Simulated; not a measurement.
# Polarisability and absorbance of two-dimensional PbO2 (model structure)

Wanted: the polarisability per area and the absorbance of a PbO2 (model structure) sheet. The cell was made here by substitution or stacking, whether or not such a phase is known.

Method: DFT, PBE, plane-wave PAW, default files, scalar-relativistic, independent-particle optical response without local fields.

Most raw output is cut from this account.

## Step 1: The structure

The cell holds 3 atoms: 1 Pb and 2 O. Cell: a = 3.309 Å, b = 3.309 Å, c = 27.956 Å, α = 90.0°, β = 90.0°, γ = 60.0°. All Sn replaced by Pb in a single layer of SnO2. Vacuum lies along c. The height across the vacuum is the one that the program set for its solve, not the one typed.

## Step 2: Relaxation

The structure was built or cut out here, so it is relaxed before any spectrum is computed.

This step: DFT, PBE, plane-wave PAW, default files, scalar-relativistic, relaxation.

The input, input.yaml:

```yaml
crystal:
  lattice:
    - [3.30937203, 0.0, 0.0]
    - [1.65468602, 2.86600025, 0.0]
    - [0.0, 0.0, 18.03074667]
  atoms:
    - { symbol: Pb, position: [0.33333333, 0.33333333, 0.5] }
    - { symbol: O, position: [0.0, 0.0, 0.44237743] }
    - { symbol: O, position: [0.66666667, 0.66666667, 0.55762257] }
  periodic: [true, true, false]
kpoints:
  mp_grid: { grid: [8, 8, 1] }
scf:
  occupations: { method: fermi_dirac, width: 0.05 }
hamiltonian:
  xc: pbe
  pseudopotentials: { kind: paw }
output:
  forces: true
  stress: true
relax:
  f_tol: 0.02
  max_steps: 50
  cell: {}
```

Launch:

```bash
dft run input.yaml --threads 4 --pin off --max-ram 8192MiB --backend cpu --events-out ev --progress --plain --runs-dir out
```

Wall time 6.5 s (4 threads of Intel Xeon Platinum 8375C at 2.90GHz (Ice Lake), shared host); peak memory 0.59 GiB; 19 s of CPU time.

With the open boundary the program solves in a cell lengthened to 28.0 Å along the normal; volumes below are of that cell.

The steps of the relaxation:

| step | energy less that of the first step (eV) | largest force component (eV/Å) | volume (Å³) |
| --- | --- | --- | --- |
| 1 | 0.0000 | 0.8318 | 265.15 |
| 2 | -0.1234 | 0.0346 | 279.37 |
| 3 | -0.1233 | 0.0228 | 281.21 |
| 4 | -0.1234 | 0.0028 | 281.12 |
| 5* | -0.1357 | 0.0017 | 281.12 |
| 6 | -0.1355 | 0.0004 | 282.06 |
| 7* | -0.1359 | 0.0004 | 282.06 |

Relaxation steps marked * repeat the geometry before them on a plane-wave basis chosen anew for their cell, so energy and pressure can jump there.

Forces are held to the 12 operations that the run works with; a distortion that breaks them can't arise in this run.

| cell as run | before | after | change |
| --- | --- | --- | --- |
| a (Å) | 3.309 | 3.413 | +3.1 % |
| b (Å) | 3.309 | 3.413 | +3.1 % |

The atoms that moved most (Å, along periodic axes as changes of fractional coordinates times the final cell, across vacuum about the mean position):

| atom | dx | dy | dz | length |
| --- | --- | --- | --- | --- |
| O3 | 0.000 | 0.000 | 0.023 | 0.023 |
| O2 | 0.000 | 0.000 | -0.023 | 0.023 |

Final coordinates:

```
Pb O
1.0
     3.41327    0.00000    0.00000
     1.70663    2.95597    0.00000
     0.00000    0.00000   27.95591
Pb O
1 2
Direct
  0.33333 0.33333 0.32249
  0.00000 0.00000 0.28450
  0.66667 0.66667 0.36047
```

The relaxation ends with a largest force component of 4.1e-4 eV/Å.

## Step 3: Ground state and bands

The self-consistent density comes first; it also tells whether there is a gap, which decides the occupations and the need for a Drude term.

This step: DFT, PBE, plane-wave PAW, default files, scalar-relativistic, ground state.

The cell differs from the one that the last finished run ended in (c 27.956 → 17.120 Å).

The input, input.yaml:

```yaml
crystal:
  lattice:
    - [3.4132653212, -3.0e-09, 0.0]
    - [1.7066326632, 2.9559744765, 0.0]
    - [0.0, 0.0, 17.12]
  atoms:
    - { symbol: Pb, position: [0.3333333333, 0.3333333333, 0.5] }
    - { symbol: O, position: [0.0, 0.0, 0.4379715132] }
    - { symbol: O, position: [0.6666666667, 0.6666666667, 0.5620284868] }
kpoints:
  mp_grid: { grid: [8, 8, 1] }
  band_path:
    path:
      - [0.0, 0.0, 0.0]
      - [0.0, -0.5, 0.0]
      - [0.33333333, -0.33333333, 0.0]
      - [0.0, 0.0, 0.0]
    npoints: 20
scf:
  occupations: { method: fermi_dirac, width: 0.05 }
  n_extra_bands: 7
hamiltonian:
  xc: pbe
  pseudopotentials: { kind: paw }
output:
  forces: true
  stress: true
  populations: true
  write_bands: true
  write_density: true
  write_potential: true
  elf: true
  volumetric_format: npy
```

Wall time 1.6 s (4 threads); peak memory 0.5 GiB; 5.6 s of CPU time.

This step gave:

```
free energy                  : -13038.4364 eV
Fermi energy                 : -3.486 eV
gap by band count            : 1.286 eV
electrons                    : 26
symmetry operations          : 12
gap on the path              : 1.285 eV
least direct gap on the path : 1.626 eV
```

There is a gap, 1.28 eV on the path, so no carriers' term is needed.

The electronic bands at the labelled points (eV, zero at the Fermi level; v1 is the highest filled band, c1 the lowest empty one):

| point | v4 | v3 | v2 | v1 | c1 | c2 | c3 | c4 |
| --- | --- | --- | --- | --- | --- | --- | --- | --- |
| Γ | -1.87 | -1.25 | -1.06 | -1.06 | 0.56 | 4.45 | 7.00 | 7.29 |
| halfway | -2.58 | -1.70 | -0.96 | -0.94 | 1.93 | 5.73 | 7.34 | 8.33 |
| M | -3.24 | -1.81 | -0.88 | -0.75 | 2.53 | 6.00 | 8.52 | 10.17 |
| halfway | -3.46 | -2.24 | -0.94 | -0.72 | 2.80 | 6.79 | 8.47 | 9.74 |
| K | -3.63 | -2.92 | -0.81 | -0.81 | 3.05 | 8.13 | 8.46 | 8.46 |
| halfway | -2.77 | -1.73 | -1.11 | -0.87 | 2.19 | 6.29 | 7.17 | 8.59 |
| Γ | -1.87 | -1.25 | -1.06 | -1.06 | 0.56 | 4.45 | 7.00 | 7.29 |

Electrostatic potential energy in the ca plane at fractional y = 0.000, with atoms of O within 0.2 Å of it. With pseudopotentials it is smooth inside the atoms' cores, unlike the true potential.

Ten even steps from '0' (-16 eV) to '9' (4 eV), each cell a mean:
```
99999999999999999700057788999999999999999999
99999999999999999964466678999999999999999999
99999999999999999987532468999999999999999999
99999999999999999986400257999999999999999999
99999999999999999987410367999999999999999999
99999999999999999987654578999999999999999999
99999999999999999831266778999999999999999999
99999999999999999600047788999999999999999999
```
Atoms in or near the plane, at fractional coordinates: O at (0.44, 0.00).

ELF in the ca plane at fractional y = 0.000, with atoms of O within 0.2 Å of it. It is the smooth field of the valence electrons, not physical close to the nuclei.

Values, 5 rows by 16 columns, each cell a mean:
```
0.00 0.00 0.00 0.00 0.01 0.20 0.74 0.66 0.12 0.03 0.01 0.00 0.00 0.00 0.00 0.00
0.00 0.00 0.00 0.00 0.00 0.05 0.28 0.28 0.20 0.25 0.05 0.00 0.00 0.00 0.00 0.00
0.00 0.00 0.00 0.00 0.00 0.00 0.05 0.21 0.27 0.41 0.09 0.00 0.00 0.00 0.00 0.00
0.00 0.00 0.00 0.00 0.00 0.08 0.45 0.39 0.16 0.16 0.03 0.00 0.00 0.00 0.00 0.00
0.00 0.00 0.00 0.00 0.01 0.23 0.77 0.66 0.12 0.02 0.00 0.00 0.00 0.00 0.00 0.00
```
Atoms in or near the plane, at fractional coordinates: O at (0.44, 0.00).

## Step 4: Spectrum

The spectrum is a sum over vertical transitions between filled and empty bands at the fixed density, so many empty bands are needed.

This step: DFT, PBE, plane-wave PAW, default files, scalar-relativistic, independent-particle optical response without local fields.

input.yaml, the sections that differ from step 3:

```yaml
kpoints:
  mp_grid: { grid: [8, 8, 1] }
scf:
  occupations: { method: fixed }
output:
  optics:
    e_range: [0, 15]
    de: 0.05
    sigma: 0.1
    nscf_kmesh: { grid: [21, 21, 1] }
    bands: { spectra_wanted_up_to: 15 }
# crystal, hamiltonian: as in step 3
```

The job ended after 12 s (4 threads; peak memory 0.97 GiB; 46 s of CPU time).

Read-outs, printed or worked out from the files:

```
static polarisability along x                         : 2.185 Å
onset (0.5 % absorbance, or the direct gap if higher) : 2.132 eV
strongest absorbance peak                             : 6.832 eV
peak absorbance                                       : 20.78 %
least direct gap on the mesh                          : 1.626 eV
bands summed                                          : 41
spectra valid up to                                   : 20.31 eV
program's estimate of the k-sum error in Im epsilon   : 0.06 %
electrons in the f-sum                                : 12.25
```

The absorbance of the free sheet, E ∥ x or y has structure finer than the step of the table below, so its rows give means over 0.5 eV, whole bins alone (the curve runs from 0 to 15 eV). Peaks (eV: height): 5.75: 13.3, 6.85: 20.7, 11.35: 9.14.

Absorbance of the free sheet, E ∥ x or y against photon energy; means over each step:

photon energy (eV), absorbance of the free sheet, E ∥ x or y (%) and a bar:
```
      1.0        0.0 
      1.5        0.0 
      2.0        0.4 #
      2.5        2.8 ######
      3.0        4.1 #########
      3.5        3.9 ########
      4.0        3.6 ########
      4.5        4.2 #########
      5.0        4.4 #########
      5.5        8.4 ##################
      6.0       10.4 ######################
      6.5       11.0 #######################
      7.0       14.1 ##############################
      7.5        5.0 ###########
      8.0        3.2 #######
      8.5        3.2 #######
      9.0        3.0 ######
      9.5        2.5 #####
     10.0        4.2 #########
     10.5        5.0 ###########
     11.0        6.5 ##############
     11.5        7.7 ################
     12.0        5.1 ###########
     12.5        4.2 #########
     13.0        4.8 ##########
     13.5        5.6 ############
     14.0        5.5 ############
     14.5        5.3 ###########
```

The Im polarisability per area, E ∥ x or y has structure finer than the step of the table below, so its rows give means over 0.5 eV, whole bins alone (the curve runs from 0 to 15 eV). Peaks (eV: height): 2.60: 2.57, 5.75: 4.21, 6.85: 6.08, 11.30: 1.40.

Table of Im polarisability per area, E ∥ x or y by photon energy; means over each step:

photon energy (eV), Im polarisability per area, E ∥ x or y (Å) and a bar:
```
      1.0       0.00 
      1.5       0.03 
      2.0       0.30 ##
      2.5       1.81 ##############
      3.0       2.26 ##################
      3.5       1.83 ##############
      4.0       1.47 ###########
      4.5       1.52 ############
      5.0       1.45 ###########
      5.5       2.64 #####################
      6.0       3.06 ########################
      6.5       3.01 #######################
      7.0       3.86 ##############################
      7.5       1.12 #########
      8.0       0.65 #####
      8.5       0.62 #####
      9.0       0.55 ####
      9.5       0.43 ###
     10.0       0.70 #####
     10.5       0.79 ######
     11.0       1.00 ########
     11.5       1.15 #########
     12.0       0.70 #####
     12.5       0.56 ####
     13.0       0.60 #####
     13.5       0.69 #####
     14.0       0.66 #####
     14.5       0.61 #####
```

The Re polarisability per area, E ∥ x or y by photon energy:

| photon energy (eV) | Re polarisability per area, E ∥ x or y (Å) |
| --- | --- |
| 0.0 | 2.18 |
| 0.5 | 2.22 |
| 1.0 | 2.33 |
| 1.5 | 2.61 |
| 2.0 | 3.06 |
| 2.5 | 3.95 |
| 3.0 | 2.02 |
| 3.5 | 1.31 |
| 4.0 | 1.54 |
| 4.5 | 1.40 |
| 5.0 | 1.84 |
| 5.5 | 2.85 |
| 6.0 | 0.319 |
| 6.5 | 1.25 |
| 7.0 | -3.01 |
| 7.5 | -1.64 |
| 8.0 | -0.787 |
| 8.5 | -0.661 |
| 9.0 | -0.236 |
| 9.5 | -0.0132 |
| 10.0 | 0.164 |
| 10.5 | 0.0951 |
| 11.0 | 0.209 |
| 11.5 | -0.430 |
| 12.0 | -0.275 |
| 12.5 | -0.294 |
| 13.0 | -0.0506 |
| 13.5 | -0.275 |
| 14.0 | -0.348 |
| 14.5 | -0.358 |
| 15.0 | -0.390 |

## Step 5: Static response with local fields

A static field by perturbation theory: the induced potential is included, and the Born charges come with it.

This step: DFT, PBE, plane-wave PAW, default files, scalar-relativistic, static field response by perturbation theory with local fields.

input.yaml, the sections that differ from step 4:

```yaml
crystal:
  lattice:
    - [3.4132653212, -3.0e-09, 0.0]
    - [1.7066326632, 2.9559744765, 0.0]
    - [0.0, 0.0, 17.12]
  atoms:
    - { symbol: Pb, position: [0.3333333333, 0.3333333333, 0.5] }
    - { symbol: O, position: [0.0, 0.0, 0.4379715132] }
    - { symbol: O, position: [0.6666666667, 0.6666666667, 0.5620284868] }
  periodic: [true, true, false]
dielectric: {}
# kpoints, scf, hamiltonian: as in step 4
# output: removed
```

It took 19 s on 4 threads; peak memory 0.99 GiB; 66 s of CPU time.

Read-outs, printed or worked out from the files:

```
static polarisability along x : 2.098 Å
```

Polarisability per area with local fields (Å):

```
2.10 0.00 0.00
0.00 2.10 0.00
0.00 0.00 0.25
```

Diagonal elements. Born, by row:

| atom | Z*xx (e) | Z*yy (e) | Z*zz (e) |
| --- | --- | --- | --- |
| Pb1 | 4.89 | 4.89 | 0.572 |
| O2 | -2.445 | -2.445 | -0.286 |
| O3 | -2.445 | -2.445 | -0.286 |

The principal values of the polarisability per area with local fields are 0.25, 2.10 and 2.10 Å.

## Step 6: Outcome

```json
{
  "gap on the path": "1.28 eV",
  "least direct gap on the path": "1.63 eV",
  "static polarisability along x": "2.18 Å",
  "onset (0.5 % absorbance, or the direct gap if higher)": "2.13 eV",
  "strongest absorbance peak": "6.83 eV",
  "peak absorbance": "20.8 %",
  "static polarisability along x (static response with local fields)": "2.10 Å"
}
```

At this level (PBE, independent particles) the PbO2 sheet has a static in-plane polarisability of 2.18 Å (2.10 Å with local fields) and absorbs 0.6 % of green light at normal incidence. The gap is indirect (1.28 eV), so absorption without phonons can begin only at the direct gap of 1.63 eV. The absorbance passes 0.5 % only at 2.13 eV, 0.51 eV above the least direct gap: the lowest transitions are weak or forbidden for this polarisation, or few states take part. In the base run the highest peak of the absorbance is 20.8 % of normally incident light, at 6.83 eV (E ∥ x, up to 15 eV). With local fields and the functional's kernel the static response is 2.10 against 2.18 for independent particles (-4 %). In the base spectrum excitons and phonon-assisted transitions are missing, and so are local fields; PBE gaps are as a rule too small, which pulls the onset down and the polarisability up, while the missing spin-orbit coupling works the other way with such heavy atoms. In the base run ε includes the program's bounded estimate of what the bands above those summed add. Spin-orbit coupling is left out although heavy atoms are present. In the base run the cell is 17.1 Å high, and the in-plane polarisability is (ε − 1) times that height over 4π; a run in another cell uses its own height.

[Logs are printed without paths, hosts, clocks, repeated set-up lines and the standing remarks that a program may print on its own settings, such as how far it seeks lower states.]

[Hosts, paths, dates, database ids (printed as entryN), source tags and the programs' standing remarks are cut or masked in the printed files.]
